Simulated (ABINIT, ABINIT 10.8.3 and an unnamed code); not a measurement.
**LiCl (P6_3mc): one GW calculation in two programs**

Wanted: a cross-check of GW on LiCl (P6_3mc) between programs and kinds of potentials.

Main program and level: ABINIT 10.8.3 and the unnamed code; LDA and many-body steps on it, plane waves.

This is a report of a sequence of runs, with most program output left out.

## Step 1: The starting structure

The structure is hexagonal, space group P6_3mc (No. 186). Conventional cell: a = 3.925 Å, b = 3.925 Å, c = 6.357 Å, α = 90.00°, β = 90.00°, γ = 120.00°. Nearest to Li lie 4 Cl at 2.40 Å. Nearest to Cl lie 4 Li at 2.40 Å. Farther neighbours and most contacts between anions are not listed.

As a file:

```cif
data_structure
_symmetry_space_group_name_H-M 'P6_3mc'
_symmetry_Int_Tables_number 186
_cell_length_a 3.9249
_cell_length_b 3.9249
_cell_length_c 6.3572
_cell_angle_alpha 90.000
_cell_angle_beta 90.000
_cell_angle_gamma 120.000
_cell_volume 84.81
loop_
_atom_site_label
_atom_site_type_symbol
_atom_site_symmetry_multiplicity
_atom_site_Wyckoff_symbol
_atom_site_fract_x
_atom_site_fract_y
_atom_site_fract_z
_atom_site_occupancy
Li1 Li 2 b 0.66667 0.33333 0.87602 1
Cl1 Cl 2 b 0.66667 0.33333 0.49898 1
```

The cell and positions are those that the Materials Project relaxed with its own functionals (PBE, PBE+U or r2SCAN), kept fixed. This is not the form that LiCl usually takes at ambient conditions.

## Step 2: Empty states on the mesh, 3×3×2 mesh, 222 bands

This step: ABINIT 10.8.3; DFT, LDA, plane waves, norm-conserving pseudopotentials.

The sums over transitions need many empty states on a uniform mesh; this step solves for them.

The input, run.abi:

```
acell 3*1.0 Angstrom
rprim 
  3.924882208329 0.000000000018 0.000000000000
  -1.962441104180 3.399047699266 0.000000000000
  0.000000000000 0.000000000000 6.357161000000
ntypat 2
znucl 3 17
natom 4
typat 1 1 2 2
xred 
  0.666666666667 0.333333333333 0.876017000000
  0.333333333333 0.666666666667 0.376017000000
  0.666666666667 0.333333333333 0.498984000000
  0.333333333333 0.666666666667 0.998984000000
pp_dirpath "pseudos"
pseudos "Li.upf, Cl.upf"
ecut 33
ngkpt 3 3 2
nshiftk 1
shiftk 0 0 0
kptopt 1
chksymbreak 0
iscf -2
irdden 1
istwfk *1
nband 222
nbdbuf 20
tolwfr 1e-09
nstep 60
prtvol 0
indata_prefix "in"
outdata_prefix "out"
tmpdata_prefix "tmp"
```

Run with:

```console
$ OMP_NUM_THREADS=1 mpirun -n 4 abinit run.abi > log
```

This step gave:

```yaml
gap: 5.518 eV
k_of_the_valence_top: 0, 0, 0
k_of_the_conduction_bottom: 0, 0, 0
least_direct_gap: 5.518 eV
k_points_computed: 6
lowest_point_of_the_top_converged_band_above_the_valence_top: 94.7324 eV
```

On this mesh the gap is 5.518 eV.

The density comes from a self-consistent run that is not shown.

## Step 3: Screening, 3×3×2 mesh, 88 bands, screening to 114.3 eV

The RPA dielectric matrix is built and inverted for each q.

This step: RPA screening on LDA, plane waves, norm-conserving pseudopotentials.

Changes to run.abi since step 2:

```diff
@@ -22,10 +22,11 @@
 chksymbreak 0
-iscf -2
-irdden 1
 istwfk *1
-nband 222
-nbdbuf 20
-tolwfr 1e-09
-nstep 60
-prtvol 0
+occopt 1
+irdwfk 1
+optdriver 3
+nband 88
+ecuteps 4.2
+inclvkb 2
+awtr 1
+symchi 1
 indata_prefix "in"
```

This step gave:

| Item | Value |
| --- | --- |
| ε∞ with local fields, on this mesh, along the program's q direction | 2.442 |
| the same without local fields | 2.892 |
| plasma frequency | 18.03 eV |
| plane waves in the screening matrix | 245 |

Local fields lower ε∞ by 16 %. On a Γ-centred mesh this coarse the value itself is usually too large, while a short band sum pulls it down.

## Step 4: ABINIT, norm-conserving, Godby-Needs plasmon pole

The self-energy is evaluated for the states that the input lists, and the levels follow from it, in one-shot runs by the linearised quasiparticle equation.

This step: G0W0 on LDA, plane waves, norm-conserving pseudopotentials.

Changes to run.abi since step 3:

```diff
@@ -25,8 +25,15 @@
 irdwfk 1
-optdriver 3
+optdriver 4
 nband 88
+gwcalctyp 0
+ecutsigx 33
+symsigma 1
+nkptgw 1
+kptgw 
+  0.0000000000 0.0000000000 0.0000000000
+bdgw 
+  8 12
 ecuteps 4.2
-inclvkb 2
-awtr 1
-symchi 1
+irdscr 1
+ppmodel 1
 indata_prefix "in"
```

Numbers from this step:

```
G0W0 gap on the points computed              : 8.517 eV
starting gap on the mesh                     : 5.518 eV
k of the valence top                         : 0, 0, 0
k of the conduction bottom                   : 0, 0, 0
Z at the valence top                         : 0.808
Z at the conduction bottom                   : 0.859
least direct G0W0 gap on the computed points : 8.517 eV
```

The gap on the mesh goes from 5.52 eV to 8.52 eV, a correction of +3.00 eV.

## Step 5: Screening, 3×3×2 mesh, 88 bands, screening to 114.3 eV

This step: RPA screening on LDA, plane waves, norm-conserving pseudopotentials.

Changes to run.abi since step 4:

```diff
@@ -25,15 +25,14 @@
 irdwfk 1
-optdriver 4
+optdriver 3
 nband 88
-gwcalctyp 0
-ecutsigx 33
-symsigma 1
-nkptgw 1
-kptgw 
-  0.0000000000 0.0000000000 0.0000000000
-bdgw 
-  8 12
 ecuteps 4.2
-irdscr 1
-ppmodel 1
+inclvkb 2
+awtr 1
+symchi 1
+gwcalctyp 2
+nfreqre 16
+freqremax 40 eV
+nfreqim 8
+spmeth 1
+nomegasf 120
 indata_prefix "in"
```

Numbers from this step:

```yaml
eps_infinity_with_local_fields_on_this_mesh_along_the_program_s_q_direction: 2.448
the_same_without_local_fields: 2.899
plasma_frequency: 18.03 eV
plane_waves_in_the_screening_matrix: 245
```

## Step 6: ABINIT, norm-conserving, contour deformation

This step: G0W0 on LDA, plane waves, norm-conserving pseudopotentials.

Changes to run.abi since step 5:

```diff
@@ -25,14 +25,14 @@
 irdwfk 1
-optdriver 3
+optdriver 4
 nband 88
+gwcalctyp 2
+ecutsigx 33
+symsigma 1
+nkptgw 1
+kptgw 
+  0.0000000000 0.0000000000 0.0000000000
+bdgw 
+  8 12
 ecuteps 4.2
-inclvkb 2
-awtr 1
-symchi 1
-gwcalctyp 2
-nfreqre 16
-freqremax 40 eV
-nfreqim 8
-spmeth 1
-nomegasf 120
+irdscr 1
 indata_prefix "in"
```

Numbers from this step:

```
G0W0 gap on the points computed              : 8.498 eV
starting gap on the mesh                     : 5.518 eV
k of the valence top                         : 0, 0, 0
k of the conduction bottom                   : 0, 0, 0
Z at the valence top                         : 0.799
Z at the conduction bottom                   : 0.856
least direct G0W0 gap on the computed points : 8.498 eV
```

Against G0W0 in ABINIT (3×3×2 mesh, 88 bands, screening to 114.3 eV, Godby-Needs plasmon pole), the gap moves by −0.019 eV.

## Step 7: unnamed code, norm-conserving, Godby-Needs plasmon pole

This step: unnamed code; G0W0 on LDA, plane waves, norm-conserving pseudopotentials.

G0W0 replaces the xc potential by the self-energy, built once from these orbitals. Only a window of levels is corrected, while the sums run over the empty bands that the input names.

The input, input.yaml:

```yaml
crystal:
  lattice:
    - [3.9248822083, 0.0, 0.0]
    - [-1.9624411042, 3.3990476993, 0.0]
    - [0.0, 0.0, 6.357161]
  atoms:
    - { symbol: Li, position: [0.6666666667, 0.3333333333, 0.876017] }
    - { symbol: Li, position: [0.3333333333, 0.6666666667, 0.376017] }
    - { symbol: Cl, position: [0.6666666667, 0.3333333333, 0.498984] }
    - { symbol: Cl, position: [0.3333333333, 0.6666666667, 0.998984] }
kpoints:
  mp_grid: { grid: [3, 3, 2] }
hamiltonian:
  xc: lda
  pseudopotentials: { kind: nc, accuracy: standard }
scf:
  occupations: { method: fixed }
gw:
  n_empty_bands: 78
  ecut_chi: 114.29
  qp_bands: [v2, c2]
  qp_kpoints: [[0.0, 0.0, 0.0]]
  screening: { model: godby_needs }
  pair_densities: pseudo
  plasmon_pole_fit_frequency: 18.0322
basis:
  ecutwfc: 897.98
```

Run with:

```console
$ dft run input.yaml --threads 4 --pin off --max-ram 7372MiB --backend cpu --events-out ev --progress --plain --runs-dir out
```

It took 4.7 s on 4 threads; peak memory 0.62 GiB.

This step gave:

```
G0W0 gap on the points computed : 8.580 eV
starting gap on the mesh        : 5.513 eV
Z at the valence top            : 0.8039
Z at the conduction bottom      : 0.8558
k of the valence top            : 0, 0, 0
k of the conduction bottom      : 0, 0, 0
gap by the linearised equation  : 8.615 eV
```

Against G0W0 in ABINIT (3×3×2 mesh, 88 bands, screening to 114.3 eV, Godby-Needs plasmon pole), the gap moves by +0.063 eV.

## Step 8: unnamed code, PAW, contour deformation

This step: G0W0 on LDA, plane waves, PAW.

Changes to input.yaml since step 7:

```diff
@@ -14,3 +14,2 @@
   xc: lda
-  pseudopotentials: { kind: nc, accuracy: standard }
 scf:
@@ -22,6 +21,2 @@
   qp_kpoints: [[0.0, 0.0, 0.0]]
-  screening: { model: godby_needs }
-  pair_densities: pseudo
-  plasmon_pole_fit_frequency: 18.0322
-basis:
-  ecutwfc: 897.98
+  screening: { model: contour_deformation }
```

It took 2.5 s on 4 threads; peak memory 0.36 GiB; 8.7 s of CPU time.

Numbers from this step:

```yaml
g0w0_gap_on_the_points_computed: 8.242 eV
starting_gap_on_the_mesh: 5.511 eV
z_at_the_valence_top: 0.7986
z_at_the_conduction_bottom: 0.8521
k_of_the_valence_top: 0, 0, 0
k_of_the_conduction_bottom: 0, 0, 0
gap_by_the_linearised_equation: 8.279 eV
```

Against G0W0 in ABINIT (3×3×2 mesh, 88 bands, screening to 114.3 eV, contour deformation), the gap moves by −0.256 eV.

## Step 9: unnamed code, norm-conserving, contour deformation

This step: G0W0 on LDA, plane waves, norm-conserving pseudopotentials.

Changes to input.yaml since step 8:

```diff
@@ -14,2 +14,3 @@
   xc: lda
+  pseudopotentials: { kind: nc, accuracy: standard }
 scf:
@@ -22 +23,4 @@
   screening: { model: contour_deformation }
+  pair_densities: pseudo
+basis:
+  ecutwfc: 897.98
```

Elapsed: 4.8 s, on 4 threads; peak memory 0.61 GiB.

Numbers from this step:

* G0W0 gap on the points computed: 8.562 eV
* starting gap on the mesh: 5.513 eV
* k of the valence top: 0, 0, 0
* k of the conduction bottom: 0, 0, 0
* gap by the linearised equation: 8.614 eV

Against G0W0 in ABINIT (3×3×2 mesh, 88 bands, screening to 114.3 eV, contour deformation), the gap moves by +0.064 eV.

## Step 10: The runs together

Times are wall times on the hardware named with each run, good to a factor of about two.

```csv
run,mesh,bands,screening cutoff (eV),DFT gap (eV),gap on the mesh (eV),direct (eV),ε∞ used,time
"ABINIT, norm-conserving, Godby-Needs plasmon pole",3×3×2,88,114.3,5.518,8.517,8.517,2.44,-
"ABINIT, norm-conserving, contour deformation",3×3×2,88,114.3,5.518,8.498,8.498,2.45,-
"unnamed code, norm-conserving, Godby-Needs plasmon pole",3×3×2,88,114.29,5.513,8.580,-,2.43,4.7 s
"unnamed code, PAW, contour deformation",3×3×2,88,114.29,5.511,8.242,-,2.43,2.5 s
"unnamed code, norm-conserving, contour deformation",3×3×2,88,114.29,5.513,8.562,-,2.43,4.8 s
```

## Step 11: What came out

- ABINIT, norm-conserving, Godby-Needs plasmon pole: 8.517 eV
- ABINIT, norm-conserving, contour deformation: 8.498 eV
- unnamed code, norm-conserving, Godby-Needs plasmon pole: 8.580 eV
- unnamed code, PAW, contour deformation: 8.242 eV
- unnamed code, norm-conserving, contour deformation: 8.562 eV
- known limits: not at the basis limit; coarse k mesh

unnamed code, norm-conserving, Godby-Needs plasmon pole lies +0.063 eV from ABINIT, norm-conserving, Godby-Needs plasmon pole; the starts differ by −0.005 eV and the shifts by +0.067 eV. The unnamed code solves the quasiparticle equation for its root while ABINIT linearises it; linearised, the unnamed code gives 8.615 eV, +0.098 eV from ABINIT. The unnamed code, PAW, contour deformation lies −0.256 eV from ABINIT, norm-conserving, contour deformation; the starts differ by −0.007 eV and the shifts by −0.250 eV. The unnamed code solves the quasiparticle equation for its root while ABINIT linearises it; linearised, the unnamed code gives 8.279 eV, −0.219 eV from ABINIT. The unnamed code, norm-conserving, contour deformation lies +0.064 eV from ABINIT, norm-conserving, contour deformation; the starts differ by −0.005 eV and the shifts by +0.069 eV. The unnamed code solves the quasiparticle equation for its root while ABINIT linearises it; linearised, the unnamed code gives 8.614 eV, +0.116 eV from ABINIT. Rows with PAW differ in potentials and in the treatment of core-valence exchange; only pairs with norm-conserving files and the same frequency model test the programs themselves. The unnamed code builds its density on the GW mesh itself and its time holds the whole chain; ABINIT read a density from a denser mesh. Bands and cutoff are finite, so the gap is not at the basis limit. The miss can reach some tenths of an eV and take either sign; the mesh is an error of its own. In the G0W0 runs levels were corrected at 1 k point alone, so a gap called «on the mesh» is the least over those, and an edge elsewhere would be missed. The 3×3×2 mesh is coarse for this cell (its supercell is 12 Å along the shortest edge). The RPA ε∞ on it, from the LDA start, is 2.39 and 2.45; such meshes misread the long-range screening, most where the gap is narrow.

[Paths, hosts, dates, memory and timing lines, banners, echoed tables and standing remarks are left out of the program output.]

[Logs are printed without paths, hosts, clocks, repeated set-up lines and the standing remarks that a program may print on its own settings, such as how far it seeks lower states.]

[Runs of the session that timed out or met a known fault of the program may be left out.]

[Hosts, paths, dates, database ids (printed as entryN), source tags and the programs' standing remarks are cut or masked in the printed files.]

[G0W0 gaps are taken among the corrected bands and points alone; a level outside them can change the order at an edge.]

[Where the unnamed code stands beside ABINIT at settings called matched, ABINIT's density can come from a denser mesh and the files from another edition; pairs whose starting gaps differed by over 0.03 eV were left out, so agreement reads better than it is.]
